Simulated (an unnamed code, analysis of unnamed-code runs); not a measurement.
# Na2WO4 (Fd-3m), nudged elastic band: O_i hop between interstitial places (q = 0), part 2 of 2

Aim: the barrier of one jump in Na2WO4 (Fd-3m) at charge 0: O_i hop between interstitial places. The model is a cell of 56 host atoms with 1 O put in; O is the atom that moves.

unnamed code; plane-wave PAW DFT, PBEsol; nudged elastic band between two relaxed defect structures.

So far, barrier forward (eV): step 4 (nudged elastic band, charge 0, PBEsol) 2.07; step 6 (barrier from single points, PBEsol, denser k-mesh) 2.08; step 8 (barrier from single points, LDA, LDA PBEsol, analysis of unnamed-code runs) 1.99; step 10 (barrier from single points, r2SCAN) 2.17.

### Step 11. Single point at the top of the path, PBEsol

A single point at the top of the band gives the levels near the gap and the populations there.

This step: plane-wave PAW DFT, PBEsol; single point of a defect supercell on a structure of the PBEsol path.

q0.top.probe/input.yaml

```yaml
crystal:
  lattice:
    - [9.1091061, 0.0, 0.0]
    - [0.0, 9.1091061, 0.0]
    - [0.0, 0.0, 9.1091061]
  atoms:
    - { symbol: Na, position: [0.12438573, 0.37503736, 0.38147946] }
    - { symbol: Na, position: [0.12890184, 0.87176194, 0.87869706] }
[... 6 atom lines left out ...]
    - { symbol: Na, position: [0.3409053, 0.34182769, 0.11467652] }
[... 6 atom lines left out ...]
    - { symbol: Na, position: [0.65935787, 0.66027878, 0.11308475] }
[... 1 atom line left out ...]
    - { symbol: W, position: [0.24997033, 0.7509239, 0.25669223] }
    - { symbol: W, position: [0.75000035, 0.25089436, 0.25669799] }
[... 4 atom lines left out ...]
    - { symbol: W, position: [0.49989346, 0.50081543, 0.50933112] }
[... 1 atom line left out ...]
    - { symbol: O, position: [0.35975635, 0.64134107, 0.13504082] }
[... 4 atom lines left out ...]
    - { symbol: O, position: [0.64041052, 0.36068755, 0.1350608] }
[... 10 atom lines left out ...]
    - { symbol: O, position: [0.38644748, 0.61413316, 0.62302742] }
[... 4 atom lines left out ...]
    - { symbol: O, position: [0.6132104, 0.38736978, 0.62302788] }
[... 4 atom lines left out ...]
    - { symbol: O, position: [0.61512219, 0.61604307, 0.40052245] }
    - { symbol: O, position: [0.38488367, 0.38580512, 0.3999743] }
[... 3 atom lines left out ...]
    - { symbol: O, position: [0.50014108, 0.50107619, 0.12840239] }
basis:
  ecutwfc: 420
  xc_grid: 2
hamiltonian:
  xc: pbesol
kpoints:
  mp_grid: { grid: [1, 1, 1], shift: [0.25, 0.25, 0.25] }
scf:
  occupations: { method: fixed }
  max_iter: 120
output:
  forces: true
  eigenvalues: true
  eigenstates: { localisation: true }
  populations: true
  write_density: true
  write_potential: true
  volumetric_format: npy
  elf: true
checkpoint:
  write: "../q0.top.probe.run"
  compress: false
  write_wavefunctions: false
  write_every: 100000
```

On the command line:

```bash
$ dft run input.yaml --threads 4 --pin off --max-ram 14131MiB --backend cpu --events-out ev --progress --plain --runs-dir out
```

The job ended after 15 s (4 threads of Arm Neoverse V2, shared host; peak memory 1.4 GiB).

Read from the output:

```
free energy : -124208.1329 eV
```

From eigenstates.tsv, first k-point; energies on the run's zero. The participation number counts the atoms that a state is spread over, of 57; bands count from 0.

```tsv
spin	band	energy (eV)	occupation	participation	largest share on	share
both	221	4.367	2.00	20.2	O53	0.09
both	222	4.420	2.00	9.9	O53	0.22
both	223	4.436	2.00	10.1	O52	0.22
both	224	4.511	2.00	5.0	O53	0.34
both	225	5.510	2.00	2.4	O57	0.63
both	226	5.670	2.00	2.1	O57	0.69
both	227	7.830	0.00	4.0	O57	0.46
both	228	9.651	0.00	10.0	W18	0.21
both	229	9.654	0.00	12.6	W22	0.17
both	230	9.667	0.00	13.9	W19	0.16
both	231	9.722	0.00	16.6	W18	0.15
```

Under PBEsol at one point at (¼, ¼, ¼), the highest filled state is spread over 2 of 57 atoms, and the lowest empty one, 2.16 eV above it, is spread over 4 of 57 atoms.

Valence electrons by atom (Löwdin), nearest atoms first, with the excess over far atoms of the same element, which can also hold differences between inequivalent host sites (the log counts sites from 0):

```tsv
atom	distance from the centre (Å)	electrons	excess
O52	1.41	6.720	-0.013
W24	1.44	12.268	-0.004
O53	1.68	6.722	-0.011
O57	2.04	6.533	-0.199
O31	2.68	6.525	-0.208
O26	2.69	6.525	-0.208
O47	2.87	6.750	0.017
O42	2.88	6.750	0.017
```

Valence density in the ab plane at fractional z = 0.352, through the centre, with atoms of Na and O within 0.45 Å of it. It is the smooth field of the valence electrons, not physical close to the nuclei.

Values in units of 1e0 e/Å³, 13 rows by 16 columns, each cell a mean:
```
0.2 0.1 0.1 0.1 0.2 0.7 0.7 0.2 0.1 0.8 1.4 0.2 0.1 0.8 1.6 0.6
0.1 0.0 0.1 0.1 0.8 4.2 4.1 0.6 0.2 4.9 8.3 0.7 0.2 1.7 3.7 1.0
0.1 0.1 0.2 0.5 0.9 1.9 1.6 0.3 0.1 0.5 0.9 0.1 0.1 0.3 0.6 0.2
0.1 0.6 1.3 1.0 0.8 0.3 0.1 0.1 0.1 0.3 0.3 0.1 0.0 0.3 0.4 0.1
0.2 2.4 5.4 1.8 0.3 0.1 0.0 0.1 0.3 1.8 1.9 0.4 0.2 4.5 7.7 0.6
0.1 0.8 1.7 0.6 0.1 0.0 0.1 0.1 0.3 1.3 1.3 0.3 0.1 1.5 2.6 0.2
0.0 0.1 0.2 0.1 0.1 0.2 0.3 0.2 0.1 0.2 0.1 0.1 0.1 0.2 0.2 0.1
0.1 3.3 5.2 0.5 0.2 1.2 2.4 0.7 0.1 0.0 0.0 0.1 0.5 2.6 2.4 0.4
0.1 3.1 4.9 0.4 0.1 0.9 1.6 0.5 0.1 0.0 0.1 0.3 0.9 3.8 3.4 0.5
0.1 0.1 0.2 0.1 0.0 0.1 0.2 0.1 0.1 0.2 0.4 0.8 1.0 0.7 0.4 0.1
0.2 1.1 1.0 0.2 0.1 1.8 2.9 0.2 0.2 1.8 3.6 1.4 0.5 0.2 0.1 0.1
0.5 3.0 2.9 0.5 0.2 4.4 7.2 0.5 0.2 2.0 4.0 1.2 0.2 0.1 0.0 0.1
0.3 0.7 0.6 0.1 0.1 0.2 0.3 0.1 0.1 0.2 0.4 0.2 0.1 0.1 0.1 0.1
```
Columns run along a (9.1 Å), rows up along b (9.1 Å). Atoms in or near the plane, at fractional coordinates: Na at (0.12, 0.38), Na at (0.63, 0.88), Na at (0.37, 0.13), Na at (0.88, 0.63), O at (0.14, 0.64), O at (0.64, 0.14), O at (0.36, 0.86), O at (0.86, 0.37), O at (0.11, 0.11), O at (0.62, 0.62), O at (0.38, 0.39), O at (0.89, 0.89).

ELF in the ab plane at fractional z = 0.352, through the centre, with atoms of Na and O within 0.45 Å of it. It is the smooth field of the valence electrons, not physical close to the nuclei.

Values, 13 rows by 16 columns, each cell a mean:
```
0.18 0.11 0.10 0.07 0.36 0.66 0.68 0.40 0.03 0.28 0.34 0.09 0.26 0.72 0.77 0.60
0.29 0.04 0.04 0.15 0.61 0.68 0.71 0.66 0.10 0.55 0.53 0.29 0.36 0.83 0.78 0.77
0.08 0.11 0.13 0.19 0.34 0.62 0.74 0.49 0.04 0.24 0.31 0.08 0.18 0.56 0.63 0.45
0.19 0.63 0.62 0.36 0.27 0.18 0.25 0.08 0.18 0.45 0.46 0.24 0.03 0.16 0.21 0.05
0.38 0.79 0.60 0.70 0.27 0.06 0.03 0.10 0.59 0.82 0.84 0.60 0.12 0.55 0.54 0.27
0.26 0.73 0.77 0.63 0.20 0.05 0.07 0.10 0.47 0.76 0.79 0.51 0.06 0.36 0.44 0.14
0.03 0.12 0.17 0.08 0.10 0.43 0.53 0.30 0.14 0.30 0.31 0.10 0.14 0.31 0.30 0.14
0.08 0.51 0.53 0.21 0.35 0.81 0.81 0.70 0.24 0.04 0.03 0.14 0.60 0.76 0.79 0.59
0.08 0.49 0.53 0.21 0.31 0.79 0.82 0.67 0.17 0.04 0.06 0.14 0.48 0.67 0.74 0.62
0.05 0.15 0.15 0.06 0.06 0.21 0.25 0.14 0.09 0.38 0.36 0.27 0.31 0.37 0.52 0.22
0.46 0.77 0.78 0.48 0.07 0.41 0.46 0.14 0.36 0.77 0.68 0.54 0.21 0.08 0.07 0.07
0.65 0.78 0.81 0.62 0.12 0.54 0.54 0.25 0.38 0.80 0.70 0.73 0.27 0.05 0.04 0.14
0.31 0.64 0.66 0.32 0.03 0.13 0.18 0.04 0.12 0.40 0.45 0.30 0.07 0.17 0.26 0.15
```
Columns run along a (9.1 Å), rows up along b (9.1 Å). Atoms in or near the plane, at fractional coordinates: Na at (0.12, 0.38), Na at (0.63, 0.88), Na at (0.37, 0.13), Na at (0.88, 0.63), O at (0.14, 0.64), O at (0.64, 0.14), O at (0.36, 0.86), O at (0.86, 0.37), O at (0.11, 0.11), O at (0.62, 0.62), O at (0.38, 0.39), O at (0.89, 0.89).

Electrostatic potential energy in the ab plane at fractional z = 0.352, through the centre, with atoms of Na and O within 0.45 Å of it. With pseudopotentials it is smooth inside the atoms' cores, unlike the true potential.

Values in eV, 13 rows by 16 columns, each cell a mean:
```
  7   9  10  11  10   3   3  10   7  -2  -6   6  10   4  -7   5
 10   9   8   6   2 -30 -29   6   5 -25 -34  -2   9  -9 -29   0
 11  10   4  -7 -10 -13  -7  10   8   0  -3   6   9   8   6  10
 10   6  -6 -10 -13   0   8  11  11   9   9   9   8   4   2   8
  9 -16 -36 -11   4   6   9  10  10 -10 -11   9   5 -22 -32  -1
  9   3  -8   6  10  10  10   9   9  -3  -2  10   7  -7 -13   4
  9   7   6   9  11  11   9   8   8   9  11  11  10   9   8   9
  6 -17 -24   1   9  -2 -18   5  10   9   9   9   7 -17 -15   8
  6 -16 -23   1   9   3  -7   8  11  10   6   1  -4 -28 -24   7
 10   7   6   8   9   8   8  10  11   9   3 -11 -16  -2   7  11
 10   0   0   9   6  -9 -15   4  10  -9 -26 -10  -4   3   8  11
  7 -23 -21   7   5 -22 -31   0   9 -11 -27  -2   8   9   9   9
  7   4   6  11   9   5   3   7   9   9   8  10  11  11   9   7
```
Columns run along a (9.1 Å; values clipped at the 3rd and 97th percentile), rows up along b (9.1 Å). Atoms in or near the plane, at fractional coordinates: Na at (0.12, 0.38), Na at (0.63, 0.88), Na at (0.37, 0.13), Na at (0.88, 0.63), O at (0.14, 0.64), O at (0.64, 0.14), O at (0.36, 0.86), O at (0.86, 0.37), O at (0.11, 0.11), O at (0.62, 0.62), O at (0.38, 0.39), O at (0.89, 0.89).

The distance between the highest filled and the lowest empty level goes from 3.92 eV at the start to 2.16 eV at the top.

### Step 12. Summary of results

```
barrier forward                                   : 2.07 eV
barrier backward                                  : 2.07 eV
end less start                                    : 0.00 eV
hop length                                        : 2.82 Å
band iterations, as the log counts them           : 12
barrier from single points, PBEsol, denser k-mesh : 2.08 eV
barrier from single points, LDA                   : 1.99 eV
barrier from single points, r2SCAN                : 2.17 eV
```

**Reading.** The top of the band lies 2.07 eV above the start and 2.07 eV above the end, which are alike in energy and neighbours. With an assumed prefactor of 1e13 per second it gives one hop a second along this one path at about 800 K; whether such hops link up through the crystal wasn't checked. Across functionals on this path (PBEsol 2.073, LDA 1.994 and r2SCAN 2.167 eV) the forward values spread by 0.172 eV. The order of the top as a saddle was not checked for all atoms, so a bent path could be lower. Keep in mind: one k-point off the zone centre stands for the whole zone; spin–orbit coupling, which can matter with heavy atoms, is left out.

[Logs are printed without paths, hosts, clocks, repeated set-up lines and the standing remarks that a program may print on its own settings, such as how far it seeks lower states.]

[Hosts, paths, dates, database ids (printed as entryN), source tags and the programs' standing remarks are cut or masked in the printed files.]
